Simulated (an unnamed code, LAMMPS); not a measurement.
## A ladder of settings on Ca2+ triflate in trimethyl phosphate and a fluorinated ether (TTE) and ethyl methyl carbonate at 300 K (133 atoms)

Aim: see how far forces, energy, pressure and gap of Ca2+ triflate in trimethyl phosphate and a fluorinated ether (TTE) and ethyl methyl carbonate at 300 K (133 atoms) move when the settings change, and what each change costs. A setting counts as converged where the r.m.s. difference of forces stays under 1 % of the r.m.s. force.

Calculated with the unnamed code; Kohn-Sham DFT, PBE+D3(BJ), PAW (set soft_2), plane waves.

## 1. Starting point

The cell holds 133 atoms: 26 F, 25 C, 33 O, 38 H, 2 P, 6 S and 3 Ca. Its edges and angles: a = 12.161 Å, b = 12.161 Å, c = 12.161 Å, α = 90.0°, β = 90.0°, γ = 90.0°. 2 trimethyl phosphate, 1 a fluorinated ether (TTE), 2 ethyl methyl carbonate, 3 Ca2+, 6 triflate placed at random, at 1.6 g/cm³; overlaps pushed apart, then 10 ps at 550 K with divalent ions of Li, Roberts, Chakravorty and Merz (J. Chem. Theory Comput. 9, 2733 (2013)); MMFF94 bonds, angles, torsions, charges and radii (Halgren, J. Comput. Chem. 17, 490 (1996)) in harmonic and 12-6 forms; charges of ions scaled by 0.8. Snapshot after 30 ps at 300 K and fixed volume.

Before any run, some limits are plain. The network of contacts between molecules at the start is that of the classical potential that made the cell, and needn't be the one that DFT or experiment would give. The density was typed from a rule of thumb and may lie off the real one at this temperature. The Brillouin zone is sampled at Γ only, in a cell whose shortest periodic width is 12 Å.

## 2. How the cell was made

A classical potential supplies the starting structure, since it reaches far longer times than DFT.

This step: classical MD, divalent ions of Li, Roberts, Chakravorty and Merz (J. Chem. Theory Comput. 9, 2733 (2013)); MMFF94 bonds, angles, torsions, charges and radii (Halgren, J. Comput. Chem. 17, 490 (1996)) in harmonic and 12-6 forms; charges of ions scaled by 0.8 (LAMMPS 22 Jul 2025 - Update 4).

in.lmp

```
# Ca2+ triflate in trimethyl phosphate and a fluorinated ether (TTE) and ethyl methyl carbonate
units real
atom_style full
boundary p p p
bond_style harmonic
angle_style harmonic
dihedral_style opls
improper_style harmonic
special_bonds lj 0 0 0.5 coul 0 0 0.75
read_data data.lmp
neigh_modify delay 0 every 1 check yes one 4000
comm_modify cutoff 12.0
timestep 0.5
thermo_style custom step time temp pe press density
thermo_modify norm yes
# push overlapping molecules apart
pair_style soft 2.6
pair_coeff * * 0.0
variable a equal ramp(1,60)
fix ad all adapt 1 pair soft a * * v_a
velocity all create 550 14431 mom yes dist gaussian
fix lim all nve/limit 0.03
fix lan all langevin 550 550 50 14432 zero yes
thermo 1000
run 3000 post no
unfix ad
pair_style lj/cut/coul/long 9.0
pair_modify mix arithmetic tail yes
pair_coeff 1 1 0.0801 2.5590   # F
pair_coeff 2 2 0.0678 3.3680   # C
pair_coeff 3 3 0.0763 3.0430   # O
pair_coeff 4 4 0.0216 2.5400   # H
pair_coeff 5 5 0.2596 3.1940   # P
pair_coeff 6 6 0.0763 3.0960   # O
# [... 22 lines left out ...]
compute msd all msd com yes
thermo 7500
fix md all nvt temp 300 300 100
run 30000 post no
print "== T300: mean square displacement over the hold $(c_msd[4]:%.2f) A^2"
unfix md
uncompute msd
write_dump all custom T300.dump id type xs ys zs modify sort id
```

The run is started by

```sh
> lmp -in in.lmp -log none -nocite
```

Numbers of over 12 decimals in the logs are rounded to 6 here.

Log:

```text
LAMMPS (22 Jul 2025 - Update 4)
Reading data file ...
  orthogonal box = (0 0 0) to (12.1609 12.1609 12.1609)
  133 atoms
  orthogonal box = (0 0 0) to (12.1609 12.1609 12.1609)
  119 bonds
  203 angles
  161 dihedrals
  2 impropers
WARNING: Bond/angle/dihedral extent > half of periodic box length
   Step          Time           Temp          PotEng         Press         Density
         0   0              550            0.83474329    -12095.898      1.6020014
      1000   500            528.34484      1.7045291      15713.741      1.6020014
      2000   1000           557.15364      1.7905756      8084.7273      1.6020014
[... 46 lines left out ...]
WARNING: Bond/angle/dihedral extent > half of periodic box length
   Step          Time           Temp          PotEng         Press         Density
[... 2 lines left out ...]
     30000   29000          312.13264     -2.4966626      1286.3065      1.6020014
     37500   36500          309.26591     -2.6305648     -862.99383      1.6020014
     45000   44000          281.35065     -2.5150538     -12771.643      1.6020014
     47000   46000          320.53142     -2.5508493      1523.7211      1.6020014
WARNING: Bond/angle/dihedral extent > half of periodic box length
== T300: mean square displacement over the hold 5.85 A^2
```

The input also reads data.lmp (atoms, bonds and types; not printed here).

## 3. Plane-wave single point

The first run fixes the reference, at a cutoff of 420 eV.

input.yaml

```yaml
crystal:
  lattice:
    - [12.1609, 0.0, 0.0]
    - [0.0, 12.1609, 0.0]
    - [0.0, 0.0, 12.1609]
  atoms:
    - { symbol: F, position: [0.62146, 0.6542, 0.45874] }
    - { symbol: C, position: [0.59461, 0.62459, 0.35] }
    - { symbol: F, position: [0.52381, 0.70244, 0.31183] }
    - { symbol: C, position: [0.70136, 0.61845, 0.27682] }
    - { symbol: F, position: [0.68334, 0.55693, 0.18482] }
    - { symbol: F, position: [0.78421, 0.56291, 0.33117] }
    - { symbol: O, position: [0.75062, 0.72062, 0.24657] }
    - { symbol: C, position: [0.85164, 0.69756, 0.1806] }
    - { symbol: C, position: [0.89434, 0.8071, 0.14022] }
    - { symbol: F, position: [0.98228, 0.83186, 0.20592] }
    - { symbol: F, position: [0.81957, 0.89067, 0.1567] }
    - { symbol: C, position: [0.91957, 0.79543, 0.02048] }
    - { symbol: F, position: [0.97577, 0.88875, 0.99246] }
    - { symbol: F, position: [0.98642, 0.7073, 0.00056] }
    - { symbol: H, position: [0.55334, 0.54893, 0.35551] }
    - { symbol: H, position: [0.82903, 0.65303, 0.10794] }
    - { symbol: H, position: [0.90977, 0.65419, 0.23199] }
    - { symbol: H, position: [0.84251, 0.79134, 0.97783] }
    - { symbol: C, position: [0.41989, 0.52176, 0.67293] }
    - { symbol: O, position: [0.45803, 0.62797, 0.695] }
    - { symbol: P, position: [0.36036, 0.71552, 0.72005] }
    - { symbol: O, position: [0.40554, 0.82308, 0.75746] }
    - { symbol: O, position: [0.2858, 0.6532, 0.80697] }
    - { symbol: C, position: [0.19588, 0.70678, 0.84912] }
    - { symbol: O, position: [0.28336, 0.72077, 0.6141] }
    - { symbol: C, position: [0.32815, 0.7863, 0.52492] }
    - { symbol: H, position: [0.38801, 0.51273, 0.58762] }
    - { symbol: H, position: [0.47698, 0.4637, 0.6927] }
    - { symbol: H, position: [0.3511, 0.50502, 0.71956] }
    - { symbol: H, position: [0.20747, 0.70115, 0.9374] }
    - { symbol: H, position: [0.12219, 0.66239, 0.8293] }
    - { symbol: H, position: [0.19162, 0.79265, 0.82065] }
    [... 95 atom lines left out ...]
    - { symbol: F, position: [0.42666, 0.67552, 0.00502] }
    - { symbol: F, position: [0.3929, 0.77173, 0.16068] }
    - { symbol: F, position: [0.35104, 0.83868, 0.99377] }
    - { symbol: Ca, position: [0.51936, 0.98688, 0.7602] }
    - { symbol: Ca, position: [0.8366, 0.16592, 0.59078] }
    - { symbol: Ca, position: [0.69949, 0.97693, 0.28489] }
kpoints:
  mp_grid: { grid: [1, 1, 1] }
hamiltonian:
  xc: pbe
  dispersion: d3bj
scf:
  occupations: { method: fixed }
output:
  forces: true
  stress: true
  populations: true
  dos:
    method: { smearing: { sigma: 0.15 } }
    de: 0.1
    projected: { site_lists: { C: [C], Ca: [Ca], F: [F], H: [H], O: [O] } }
  eigenvalues: true
  write_density: true
  write_potential: true
  volumetric_format: npy
  elf: true
```

The run is started by

```sh
> dft run input.yaml --threads 4 --pin off --max-ram 8192MiB --backend cpu --events-out ev --progress --plain --runs-dir out
```

Log:

```text
Engine: dft, aarch64-unknown-linux-gnu
Pseudopotentials: kind: paw
Pseudopotential: F, paw, valence charge 7, recommended cutoff 420 eV (normal), F.paw
Pseudopotential: C, paw, valence charge 4, recommended cutoff 420 eV (normal), C.paw
Pseudopotential: O, paw, valence charge 6, recommended cutoff 420 eV (normal), O.paw
Pseudopotential: H, paw, valence charge 1, recommended cutoff 420 eV (normal), H.paw
Pseudopotential: P, paw, valence charge 5, recommended cutoff 420 eV (normal), P.paw
Pseudopotential: S, paw, valence charge 6, recommended cutoff 420 eV (normal), S.paw
Pseudopotential: Ca, paw, valence charge 10, recommended cutoff 420 eV (normal), Ca.paw
[... 5 lines on functional and potentials left out ...]
Crystal: 133 atoms, lattice volume = 1798.445 Å³
Basis set: ecut = 420 eV, 35033 PW (Γ), exchange–correlation on 180×180×180 points (8 copies of the dense FFT grid, shifted against one another)
Bands: 430, of which v1, the nominal top of the filled ones, is band 297 counted from 1 (296 counted from 0)
Symmetry: 1 space group operations
Space group: P1 (ITA 1), of the structure as read, at distance tolerance 1.2e-4 Å
k-points: 1
[... 15 lines on functional and potentials left out ...]
Initial density: superposition of atomic densities (neutral atoms: chi_scale 0, normalization atom), corrected by the library's trained network
Initial wavefunctions: pseudopotential atomic-orbital guess
Functional: x = pbe(κ = 0.804, μ = 0.219515), c = pbe(β = 0.066725)
SCF iter   1: F=—  HF=-58984.510281 eV  |F-HF|=—  |Δ(HF+E_count)|=         —  Δρ=4.85e-3  dr2=4.78e-1  ethr=1.77e-3  ⟨swp⟩=5.0  Hψ=1609  notcnv=0  defer=131
preconditioner: auto → Resta (q_TF=auto, 2.268 Å⁻¹)  ε∞=2.5  [insulator: Δε(μ)=4.491 eV  Ē_g=17.022 eV  n_scr=364 (ndim 8)  ℏωp=20.9 eV  f_vac=0.322  ε∞_Penn≈2.5]
SCF iter   2: F=—  HF=-58984.367767 eV  |F-HF|=—  |Δ(HF+E_count)|=   1.43e-1  Δρ=2.40e-3  dr2=1.06e-1  ethr=8.05e-5  ⟨swp⟩=3.0  Hψ=670  notcnv=0  defer=131
SCF iter   3: F=—  HF=-58984.372102 eV  |F-HF|=—  |Δ(HF+E_count)|=   4.34e-3  Δρ=1.24e-3  dr2=3.49e-2  ethr=1.78e-5  ⟨swp⟩=4.0  Hψ=568  notcnv=0  defer=131
SCF iter   4: F=—  HF=-58984.365979 eV  |F-HF|=—  |Δ(HF+E_count)|=   6.12e-3  Δρ=4.28e-4  dr2=4.80e-3  ethr=5.88e-6  ⟨swp⟩=4.0  Hψ=621  notcnv=0  defer=131
SCF iter   5: F=—  HF=-58984.364940 eV  |F-HF|=—  |Δ(HF+E_count)|=   1.04e-3  Δρ=2.66e-4  dr2=1.20e-3  ethr=8.08e-7  ⟨swp⟩=2.0  Hψ=759  notcnv=0  defer=131
SCF iter   6: F=—  HF=-58984.364664 eV  |F-HF|=—  |Δ(HF+E_count)|=   2.76e-4  Δρ=8.39e-5  dr2=1.19e-4  ethr=2.01e-7  ⟨swp⟩=3.0  Hψ=604  notcnv=0  defer=131
SCF iter   7: F=—  HF=-58984.364670 eV  |F-HF|=—  |Δ(HF+E_count)|=   5.91e-6  Δρ=2.98e-5  dr2=1.55e-5  ethr=2.01e-8  ⟨swp⟩=3.0  Hψ=582  notcnv=0  defer=131
SCF iter   8: F=—  HF=-58984.368955 eV  |F-HF|=—  |Δ(HF+E_count)|=   4.29e-3  Δρ=1.66e-5  dr2=4.30e-6  ethr=2.61e-9  ⟨swp⟩=2.0  Hψ=727  notcnv=0  defer=131
SCF iter   9: F=—  HF=-58984.368954 eV  |F-HF|=—  |Δ(HF+E_count)|=   6.37e-7  Δρ=4.34e-6  dr2=3.59e-7  ethr=7.23e-10  ⟨swp⟩=3.0  Hψ=616  notcnv=0  defer=131
SCF iter  10: F=—  HF=-58984.368954 eV  |F-HF|=—  |Δ(HF+E_count)|=   4.34e-8  Δρ=2.65e-6  dr2=1.14e-7  ethr=1.68e-11  ⟨swp⟩=27.0  Hψ=5071  notcnv=0
SCF iter  11: F=-58984.368954 eV  HF=-58984.368954 eV  |F-HF|=4.05e-9  |Δ(HF+E_count)|=   1.74e-8  Δρ=7.55e-7  dr2=1.14e-8  ethr=1.68e-11  ⟨swp⟩=10.0  Hψ=2397  notcnv=0
SCF 1 converged in 11 iterations: F = -58984.368954 eV  dr2 = 1.14e-8
  greatest PAW one-centre occupation: 0.995 electrons in one spin orbital (limit 2), on the Ca atom at site 131 (counted from 0), in its partial waves of l = 0
WARN: The input density's exchange-correlation potential varies sharply where the density is thin. Do not read a vacuum level from v_tot or v_xc, or from such a field of the output density. On a cell that repeats whose density bears no net charge and no dipole along the vacuum's axis use v_es (v_loc + v_h of the components); [...]
SCF converged after 11 iterations
Free energy (F): -58984.368954 eV
Harris-Foulkes:  -58984.368954 eV  (|F-HF|=4.05e-9)
Internal energy: -58984.368954 eV  (E = F + TS)
E sigma→0 (E₀):  -58984.368954 eV
Fermi energy:    -0.187768 eV
--- Per-component energies (eV) ---
  E_band       = -5752.235312
  E_kinetic    = 15640.020212
  E_local      = -68676.699646  (includes V_loc(G=0)·N_el)
  E_nonlocal   = 4633.294839
  E_hartree    = 27410.479554
  E_xc         = -7150.016595
  E_vxc        = -8829.045761  (∫ρ·V_xc dr)
  E_paw        = -20256.828828  (= ΣΔE_a)
  E_vpaw       = -3340.845599  (= ΣTr[D̂ρ^β])
  E_aug_tail   = 0.082175  (compensation charges beyond the density's cutoff)
  E_ewald      = -10576.941291
  E_disp       = -7.759373  (pairwise vdW)
  E_smearing   = -0.000000  (= −TS)
  E_closure    = 0.000000  (closes the sum)
  Σ components = -58984.368954   (vs F -58984.368954, Δ=0.00e0)
--- Forces (eV/Å), atoms counted from 1 ---
  atom   1  F     -0.09716508    -0.44386238    -1.19609582
  atom   2  C      1.32260434     2.03107873     0.89829986
  atom   3  F      0.38187675    -0.11200259    -0.09589856
  atom   4  C      2.08008963     1.10863361    -0.64840482
  atom   5  F     -1.17343920     0.53179205     0.44565815
  atom   6  F     -0.80861744    -0.35297557     0.71178697
  atom   7  O     -0.56213518    -1.40553765     0.27315748
  atom   8  C     -2.01651282     0.70622479     0.80001982
  atom   9  C      0.56772507    -1.24843284     2.44200612
  atom  10  F      0.32783358     0.34757256    -0.74906402
  atom  11  F     -0.08842114     0.15843312    -0.70795646
  atom  12  C      1.39766250     1.35310799    -0.17287329
  atom  13  F      0.18627722     0.01734663    -0.52787108
  atom  14  F     -0.67988781     0.48874246    -0.12795119
[...]
atom 132  Ca    -0.28045424     0.21013999    -0.67358774
  atom 133  Ca     0.15390727     0.36686359     0.28734584
  max |Σ_I F_I| component: 3.31e-5 eV/Å
--- Stress (GPa, compression-positive) ---
        1.199739       0.126047       0.181969
        0.126047       0.400247      -0.623623
        0.181968      -0.623623       0.891843
  P = ⅓ Tr σ = 0.8306 GPa (8.306 kbar)
--- Band table (eV) ---
  k-point 0: bands = ["-39.6311", "-38.9740", "-38.8425", "-27.4671", [... 414 levels ...], "10.2483", "10.2643", "10.2898", "10.3253", "10.3598", "10.3709", "10.3950", "10.4425", "10.4664", "10.4736", "10.5024", "10.5349"]
--- Löwdin populations: 133 sites ---
  site symbol       q [e]
     0      F      7.2622
     1      C      3.5408
     2      F      7.2264
[...]
132     Ca      8.2672
  spilling = 0.014389 (of n_electrons = 594.000000)
```

It took 56 s on 4 threads of Arm Neoverse V1, shared host; peak memory 2.6 GiB.

In the SCF lines HF is the Harris–Foulkes energy and dr2 the Hartree energy of the density residual, in eV; the loop may stop once dr2 is under the threshold and the program's other checks hold. Hψ counts applications of the Hamiltonian.

The program notes that the exchange-correlation potential is rough where the density is thin.

Numbers from this run:

* free energy: -58984.3690 eV
* free energy per atom: -443.4915 eV/atom
* SCF cycles: 11
* pressure: 0.8306 GPa
* r.m.s. force component: 0.9823 eV/Å
* longest force: 3.656 eV/Å
* Fermi energy: -0.1878 eV
* gap (highest filled to lowest empty level): 4.514 eV
* spilling of the projection: 0.01439

The r.m.s. force component of 0.98 eV/Å and the pressure of 0.83 GPa set the scale for the differences below.

## 4. Accuracy high

The program's preset is set to high. The cutoff stays at 420 eV, so this doesn't test the plane-wave basis.

input.yaml, the sections that differ from step 3:

```yaml
output:
  forces: true
  stress: true
  populations: true
  dos:
    method: { smearing: { sigma: 0.08 } }
    de: 0.1
    projected: { site_lists: { C: [C], Ca: [Ca], F: [F], H: [H], O: [O] } }
  eigenvalues: true
accuracy: high
# crystal, kpoints, hamiltonian, scf: as in step 3
```

Log:

```text
[...]
Crystal: 133 atoms, lattice volume = 1798.445 Å³
Basis set: ecut = 420 eV, 35033 PW (Γ), exchange–correlation on 192×192×192 points (8 copies of the dense FFT grid, shifted against one another)
Bands: 430, of which v1, the nominal top of the filled ones, is band 297 counted from 1 (296 counted from 0)
Symmetry: 1 space group operations
[...]
k-points: 1
[...]
SCF iter   1: F=—  HF=-58984.510439 eV  |F-HF|=—  |Δ(HF+E_count)|=         —  Δρ=4.85e-3  dr2=4.78e-1  ethr=1.77e-3  ⟨swp⟩=5.0  Hψ=1609  notcnv=0  defer=131
[...]
SCF iter  12: F=—  HF=-58984.368954 eV  |F-HF|=—  |Δ(HF+E_count)|=  5.02e-10  Δρ=3.02e-7  dr2=1.80e-9  ethr=1.97e-12  ⟨swp⟩=2.0  Hψ=566  notcnv=0
SCF iter  13: F=-58984.368954 eV  HF=-58984.368954 eV  |F-HF|=3.35e-10  |Δ(HF+E_count)|=  1.02e-10  Δρ=1.81e-7  dr2=5.28e-10  ethr=1.00e-12  ⟨swp⟩=5.0  Hψ=1555  notcnv=0
SCF 1 converged in 13 iterations: F = -58984.368954 eV  dr2 = 5.28e-10
[...]
SCF converged after 13 iterations
Free energy (F): -58984.368954 eV
[...]
Internal energy: -58984.368954 eV  (E = F + TS)
E sigma→0 (E₀):  -58984.368954 eV
Fermi energy:    -0.187790 eV
[...]
Σ components = -58984.368954   (vs F -58984.368954, Δ=0.00e0)
--- Forces (eV/Å), atoms counted from 1 ---
  atom   1  F     -0.09716382    -0.44386231    -1.19609280
  atom   2  C      1.32260148     2.03108139     0.89830375
  atom   3  F      0.38187499    -0.11200037    -0.09590166
  atom   4  C      2.08008199     1.10864236    -0.64840145
[...]
atom 133  Ca     0.15389875     0.36685830     0.28734306
  max |Σ_I F_I| component: 2.73e-5 eV/Å
--- Stress (GPa, compression-positive) ---
        1.199737       0.126043       0.181970
        0.126043       0.400245      -0.623623
        0.181970      -0.623623       0.891837
  P = ⅓ Tr σ = 0.8306 GPa (8.306 kbar)
--- Band table (eV) ---
[...]
--- Löwdin populations: 133 sites ---
  site symbol       q [e]
     0      F      7.2622
     1      C      3.5408
     2      F      7.2264
[...]
132     Ca      8.2672
  spilling = 0.014389 (of n_electrons = 594.000000)
```

The job ended after 55 s (4 threads; peak memory 2.6 GiB).

Forces differ from the reference by 0.005 meV/Å r.m.s., 5.0e-4 % of their size, well within a tolerance of 1 %.

(Part 1 of 4 ends here.)

[Logs are printed without paths, hosts, clocks, repeated set-up lines and the standing remarks that a program may print on its own settings, such as how far it seeks lower states.]

[Hosts, paths, dates, database ids (printed as entryN), source tags and the programs' standing remarks are cut or masked in the printed files.]

[The MMFF94 radii named for the starting cell were scaled by 0.96; in molecules described by MMFF94, hydrogen bound to N, O or S took a small fixed 12-6 site in their place.]
